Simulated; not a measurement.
# B_Al (+1) in a 72-atom cell of AlN (P6_3mc), part 2 of 3

Aim: the structure, spin and electronic states of B_Al in AlN (P6_3mc) with charge +1. The model is a cell of 72 host atoms with 1 Al taken out and 1 B put in.

Plane-wave PAW DFT, r2SCAN and HSE06; relaxation and single points of a defect supercell at fixed charge in a uniform background.

So far: The structure; Geometry, r2SCAN.

## Step 3: Relaxation, HSE06

Level of this step: plane-wave PAW DFT, HSE06; relaxation of all atoms of a supercell at fixed charge in a uniform background; PAW set soft_1.

A change of functional changes the forces, most of all where a carrier localises, so the structure is relaxed again under HSE06.

File qp1_M1.hrelax/input.yaml:

```yaml
crystal:
  checkpoint: "../qp1_M1.relax.run"
  host: checkpoint
total_charge: 1
basis:
  ecutwfc: 420
  xc_grid: 2
hamiltonian:
  xc: hse06
  pseudopotentials: { kind: paw, paw: { folder: soft_1 } }
kpoints:
  mp_grid: { grid: [1, 1, 1], shift: [0.25, 0.25, 0.25] }
magnetization:
  spin_polarized: true
  initial_magnetization: 1
  spin_locking: { lock_magnetization: hard }
scf:
  occupations: { method: fixed }
  max_iter: 100
output:
  forces: true
  charged_corrections:
    epsilon: [4.49, 4.49, 4.72]
    static_epsilon: [8.15, 8.15, 9.65]
    defect_position: [0.444444, 0.555556, 0.499602]
relax:
  f_tol: 0.03
  max_steps: 40
  escape_saddle: false
checkpoint:
  write: "../qp1_M1.hrelax.run"
  compress: false
  write_wavefunctions: true
  write_every: 100000
```

Launch:

```bash
$ dft run input.yaml --threads 8 --pin off --max-ram 18841MiB --backend cpu --events-out ev --progress --plain --runs-dir out
```

Numbers of over 12 decimals in the logs are rounded to 6 here.

Log:

```text
[...]
Warning: kpoints.mp_grid.shift: disabling space-group detection — at a shift other than 0 and half a step a hybrid functional's run that is held to the crystal's symmetry can end above its lowest state, and by default nothing tells of it, so the full k-mesh [...]
crystal.checkpoint: the structure is that of <dir>, a `relax` run, at its step 7: its result, under r2scan at a charge of 1 e; 72 atoms read, 0 with a starting moment; this deck's functional is hse06; no density is read with it (checkpoint.read); [...]
exact exchange: scf.exx.singularity resolves to wigner_seitz, which cuts the screened interaction at the faces of the exchange supercell's Wigner-Seitz cell, so that each pair interacts once, at the shortest of its separations (the periodic images that this [...]
[...]
davidson cushion auto → on  (no smearing: the cushion is to keep the highest requested band from converging to the state above it; pin scf.eigensolver.cushion to override)
Crystal: 72 atoms, lattice volume = 748.907 Å³
Basis set: ecut = 420 eV, 14685 PW (Γ), exchange–correlation on 128×128×144 points (8 copies of the dense FFT grid, shifted against one another)
Bands: 216, of which v1, the nominal top of the filled ones, is band 144 counted from 1 (143 counted from 0)
Symmetry: 1 space group operations
k-points: 1
[...]
Starting moments: Σ|m| = 1 μB on 72 of 72 sites
[...]
SCF iter  15: F=-32897.302437 eV  HF=-32897.302436 eV  |F-HF|=7.24e-8  |Δ(HF+E_count)|=   1.55e-7  Δρ=4.11e-6 (↑4.11e-6 ↓3.81e-6)  dr2=9.51e-8  dr2_m=7.09e-8  M=1.000 μB ∫|m|=1.115 μB  ethr=1.66e-10  ⟨swp⟩=5.0  Hψ=1327  notcnv=0
SCF 1 converged in 15 iterations: F = -32897.302437 eV  dr2 = 9.51e-8
[...]
Starting moments: Σ|m| = 1 μB on 72 of 72 sites; this step starts from the density that it was given
[...]
Exchange kernel: α = 0.2500, screened, ω = 0.2079 Å⁻¹, Wigner–Seitz truncation, v(0) = 858.6100 eV·Å³, q-mesh 1×1×1, nearest image of the exchange supercell L = 9.32 Å, pair-density grid 45×45×48, without the augmentation charges, whose exchange is taken in [...]
Frozen-core exchange: fock
[...]
SCF iter   6: F=-32912.807272 eV  HF=-32912.807281 eV  |F-HF|=9.07e-6  |Δ(HF+E_count)|=   9.24e-5  Δρ=5.88e-5 (↑5.88e-5 ↓5.16e-5)  dr2=2.08e-5  dr2_m=1.53e-5  M=1.000 μB ∫|m|=1.244 μB  ethr=1.28e-7  ⟨swp⟩=4.0  Hψ=1082  notcnv=0
SCF 2 stopped early in 6 iterations: F = -32912.807272 eV  dr2 = 2.08e-5
  Residual-converged pass: ⟨swp⟩=4.0  Hψ=1100  notcnv=0  max |occ|·‖R‖ = 6.5e-6 eV (tolerance 6.7e-6 eV)  dr2=2.04e-5  dr2_m=1.55e-5  dr2_onsite=3.31e-6  max |Δocc| = 0.0e0
hybrid outer 1: dexx = +1.129e-1 eV, tail = 1.16e-4 eV
SCF iter   1: F=—  HF=-32912.806730 eV  |F-HF|=—  |Δ(HF+E_count)|=         —  Δρ=5.20e-5 (↑2.60e-5 ↓5.20e-5)  dr2=5.95e-5  dr2_m=4.10e-6  M=1.000 μB ∫|m|=1.245 μB  β_m=0.30  ethr=2.01e-7  ⟨swp⟩=3.0  Hψ=969  notcnv=0
[...]
SCF iter   7: F=-32912.806723 eV  HF=-32912.806723 eV  |F-HF|=1.38e-8  |Δ(HF+E_count)|=   7.28e-8  Δρ=1.10e-6 (↑1.10e-6 ↓1.09e-6)  dr2=1.97e-8  dr2_m=2.61e-9  M=1.000 μB ∫|m|=1.246 μB  ethr=1.64e-10  ⟨swp⟩=4.5  Hψ=1009  notcnv=0  defer=2
SCF 3 converged in 7 iterations: F = -32912.806723 eV  dr2 = 1.97e-8
[...]
hybrid outer 2: dexx = +1.347e-5 eV, tail = 5.27e-8 eV, Δε = 1.75e-3 eV (about 5.31e-5 eV left of the loop's levels), ΔF = 4.01e-3 eV/Å (tail 2.65e-4)
WARN: the filled states extend beyond the cell (their overlap across the Brillouin zone is 0.096, against 0 in a metal and nearly 1 for localised states). With one k-point a hybrid's gap, moments and forces can then be wrong. [...]
this state was not tested for a lower state beside it, because the functional holds exact exchange (a hybrid, or Hartree-Fock), whose exchange loop this test does not read (fock_operator); [...]
relax step   1: F+E_penalty+E_count = -32912.80672358 eV  Δ(F+E_penalty+E_count) = +0.000e0 eV  max|allowed force component| = 1.774e-1 eV/Å  Δτ_max = 0.0000 Å  (28 SCF iters, accepted)
[...]
relax step   2: F+E_penalty+E_count = -32912.81122291 eV  Δ(F+E_penalty+E_count) = -4.499e-3 eV  max|allowed force component| = 1.426e-1 eV/Å  Δτ_max = 0.0052 Å  (10 SCF iters, dr2 threshold 1.97e-6 eV, accepted)
relax step   3: F+E_penalty+E_count = -32912.81945453 eV  Δ(F+E_penalty+E_count) = -8.232e-3 eV  max|allowed force component| = 2.749e-1 eV/Å  Δτ_max = 0.0156 Å  (13 SCF iters, dr2 threshold 1.27e-6 eV, accepted)
relax step   4: F+E_penalty+E_count = -32912.82415122 eV  Δ(F+E_penalty+E_count) = -4.697e-3 eV  max|allowed force component| = 2.344e-1 eV/Å  Δτ_max = 0.0085 Å  (8 SCF iters, dr2 threshold 4.88e-5 eV, accepted)
relax step   5: F+E_penalty+E_count = -32912.82903438 eV  Δ(F+E_penalty+E_count) = -4.883e-3 eV  max|allowed force component| = 1.546e-1 eV/Å  Δτ_max = 0.0158 Å  (11 SCF iters, dr2 threshold 4.00e-5 eV, accepted)
relax step   6: F+E_penalty+E_count = -32912.83918634 eV  Δ(F+E_penalty+E_count) = -1.015e-2 eV  max|allowed force component| = 2.103e-1 eV/Å  Δτ_max = 0.0449 Å  (13 SCF iters, dr2 threshold 1.04e-5 eV, accepted)
relax step   7: F+E_penalty+E_count = -32912.87130086 eV  Δ(F+E_penalty+E_count) = -3.211e-2 eV  max|allowed force component| = 5.831e-1 eV/Å  Δτ_max = 0.0605 Å  (13 SCF iters, dr2 threshold 1.92e-5 eV, accepted)
relax step   8: F+E_penalty+E_count = -32913.07596543 eV  Δ(F+E_penalty+E_count) = -2.047e-1 eV  max|allowed force component| = 1.500e0 eV/Å  Δτ_max = 0.1950 Å  (12 SCF iters, dr2 threshold 1.00e-4 eV, accepted)
relax step   9: F+E_penalty+E_count = -32913.30864396 eV  Δ(F+E_penalty+E_count) = -2.327e-1 eV  max|allowed force component| = 1.052e0 eV/Å  Δτ_max = 0.1924 Å  (12 SCF iters, dr2 threshold 1.00e-4 eV, accepted)
relax step  10: F+E_penalty+E_count = -32912.62409105 eV  Δ(F+E_penalty+E_count) = +6.846e-1 eV  max|allowed force component| = 2.360e0 eV/Å  Δτ_max = 0.1864 Å  (13 SCF iters, dr2 threshold 1.00e-4 eV, rejected (line search))
relax step  11: F+E_penalty+E_count = -32913.48233672 eV  Δ(F+E_penalty+E_count) = -1.737e-1 eV  max|allowed force component| = 3.677e-1 eV/Å  Δτ_max = 0.0932 Å  (15 SCF iters, accepted)
relax step  12: F+E_penalty+E_count = -32913.49767147 eV  Δ(F+E_penalty+E_count) = -1.533e-2 eV  max|allowed force component| = 5.225e-2 eV/Å  Δτ_max = 0.0207 Å  (10 SCF iters, dr2 threshold 1.65e-5 eV, accepted)
relax step  13: F+E_penalty+E_count = -32913.49695558 eV  Δ(F+E_penalty+E_count) = +7.159e-4 eV  max|allowed force component| = 1.388e-1 eV/Å  Δτ_max = 0.0137 Å  (11 SCF iters, rejected (line search))
relax step  14: F+E_penalty+E_count = -32913.49739572 eV  Δ(F+E_penalty+E_count) = +2.758e-4 eV  max|allowed force component| = 3.240e-2 eV/Å  Δτ_max = 0.0069 Å  (10 SCF iters, rejected (line search))
relax step  15: F+E_penalty+E_count = -32913.49767171 eV  Δ(F+E_penalty+E_count) = -2.360e-7 eV  max|allowed force component| = 5.234e-2 eV/Å  Δτ_max = 0.0000 Å  (6 SCF iters, accepted)
relax step  16: F+E_penalty+E_count = -32913.49567950 eV  Δ(F+E_penalty+E_count) = +1.992e-3 eV  max|allowed force component| = 5.360e-2 eV/Å  Δτ_max = 0.0059 Å  (11 SCF iters, rejected (line search))
[...]
relax step  17: F+E_penalty+E_count = -32913.49816131 eV  Δ(F+E_penalty+E_count) = -4.896e-4 eV  max|allowed force component| = 1.303e-2 eV/Å  Δτ_max = 0.0029 Å  (9 SCF iters, accepted)
hybrid SCF converged: 2 outer / 9 inner (+0 warm-up), last move |dexx| = 1.09e-8 eV, tail = 1.74e-8 eV
Magnetization: 1.0000 μB (144.0000 up, 143.0000 down)
Absolute magnetization: 1.1449 μB (∫|ρ↑−ρ↓|, with the PAW one-centre terms)
[...]
Per-site moments (μB) at R_I (Å): [(3.6701489362087046e-5, 0.777650), (-5.1307374812280166e-5, 0.769343), (0.000236734, 0.769343), [... 69 left out ...]
Free energy (F): -32913.498161 eV
[...]
Internal energy: -32913.498161 eV  (E = F + TS)
E sigma→0 (E₀):  -32913.498161 eV
Fermi energy:    5.913672 (↑ 5.913672, ↓ 5.912382) eV
[...]
--- Forces (eV/Å), atoms counted from 1 ---
  atom   1  Al     0.00163457    -0.00287131     0.00086816
  atom   2  Al     0.00295585    -0.00034656    -0.00212463
  [... 8 atoms left out ...]
  atom  11  N      0.00146877    -0.00536700    -0.00895390
  [... 1 atom left out ...]
  atom  13  Al    -0.00313305     0.00307705     0.00475341
  [... 19 atoms left out ...]
  atom  33  Al     0.00453670    -0.00139866     0.00876144
  atom  34  B      0.00297996    -0.00578006    -0.01064573
  atom  35  N     -0.00154668     0.00972112    -0.01302882
  [... 1 atom left out ...]
  atom  37  Al    -0.00406951     0.00140194     0.00484296
  [... 2 atoms left out ...]
  atom  40  N      0.00233531    -0.00402443    -0.00090792
  atom  41  Al     0.00160006     0.00137912    -0.00216392
  [... 1 atom left out ...]
  atom  43  N      0.00238665     0.00607121    -0.00162301
  [... 1 atom left out ...]
  atom  45  Al    -0.00131933     0.00219335     0.00213480
  [... 27 atoms left out ...]
  max |Σ_I F_I| component: 5.76e-5 eV/Å
[...]
--- Band table (eV) ---
[...]
guard bands above this table: 20 of the run's 216 bands. The solve was not asked for them (output.publish_guard_bands: true or output.eigenvalues: true publishes all)
--- Relaxed structure (17 steps of the walk, 13 accepted, 0 SCFs on fresh bases) ---
  F+E_penalty+E_count = -32913.49816131 eV   max|allowed force component| = 1.303e-2 eV/Å
  atoms:
    - { symbol: Al, position: [0.221728, 0.110131, 0.249998] }
    - { symbol: Al, position: [0.116850, 0.224743, 0.499548] }
    [... 8 atoms left out ...]
    - { symbol: N, position: [0.253408, 0.460470, 0.442753] }
    [... 1 atom left out ...]
    - { symbol: Al, position: [0.214929, 0.440534, 0.752067] }
    [... 19 atoms left out ...]
    - { symbol: Al, position: [0.554071, 0.445665, 0.245862] }
    - { symbol: B, position: [0.444437, 0.555374, 0.452255] }
    - { symbol: N, position: [0.539721, 0.459933, 0.442746] }
    [... 1 atom left out ...]
    - { symbol: Al, position: [0.559205, 0.440632, 0.752194] }
    [... 2 atoms left out ...]
    - { symbol: N, position: [0.444574, 0.555264, 0.718481] }
    - { symbol: Al, position: [0.554109, 0.774764, 0.245980] }
    [... 1 atom left out ...]
    - { symbol: N, position: [0.539380, 0.746383, 0.442733] }
    [... 1 atom left out ...]
    - { symbol: Al, position: [0.559228, 0.784895, 0.752131] }
    [... 27 atoms left out ...]
```

Run time: 41 min. Hardware: 8 threads of Arm Neoverse V1, shared host; peak memory 3.5 GiB; 5.2 h of CPU time.

Step by step:

```
step  energy less that of the first step (eV)  largest force component (eV/Å)
   1                                   0.0000                          0.1774
   2                                  -0.0045                          0.1426
   3                                  -0.0127                          0.2749
   4                                  -0.0174                          0.2344
   5                                  -0.0223                          0.1546
   6                                  -0.0325                          0.2103
   7                                  -0.0646                          0.5831
   8                                  -0.2692                          1.4997
   9                                  -0.5019                          1.0518
  10                                   0.1826                          2.3600
  11                                  -0.6756                          0.3677
  12                                  -0.6909                          0.0522
  13                                  -0.6902                          0.1388
  14                                  -0.6907                          0.0324
  15                                  -0.6909                          0.0523
  16                                  -0.6890                          0.0536
  17                                  -0.6914                          0.0130
```

Relaxation steps 10, 13, 14, 16 were tried and not accepted.

The atoms that moved most (Å):

```
atom      dx      dy      dz  length
 B34   0.002   0.007  -0.497   0.497
 N40  -0.002   0.000   0.483   0.483
Al45   0.000   0.077   0.088   0.117
Al37   0.066  -0.038   0.087   0.116
Al13  -0.064  -0.038   0.085   0.113
 N43   0.000  -0.055  -0.051   0.075
Al41   0.000   0.017  -0.072   0.074
 N35  -0.045   0.025  -0.053   0.074
```

The largest force component ends at 0.0130 eV/Å, within the tolerance of 0.03 eV/Å. The energy fell by 0.69 eV.

Neighbours of B34 at the end:

```
atom  distance (Å)
 N35         1.542
 N43         1.545
 N11         1.545
 N40         2.651
 N36         2.656
 Al9         2.711
Al41         2.712
Al33         2.712
```

(Part 2 of 3 ends here.)

[Logs are printed without paths, hosts, clocks, repeated set-up lines and the standing remarks that a program may print on its own settings, such as how far it seeks lower states.]

[Hosts, paths, dates, database ids (printed as entryN), source tags and the programs' standing remarks are cut or masked in the printed files.]

[A defect's name tells the site on which it was built; relaxed atoms can leave that site.]

[For some hosts the program warned that the k-mesh of the response run may be too coarse for force constants and the static dielectric constant; such warnings are not shown here.]
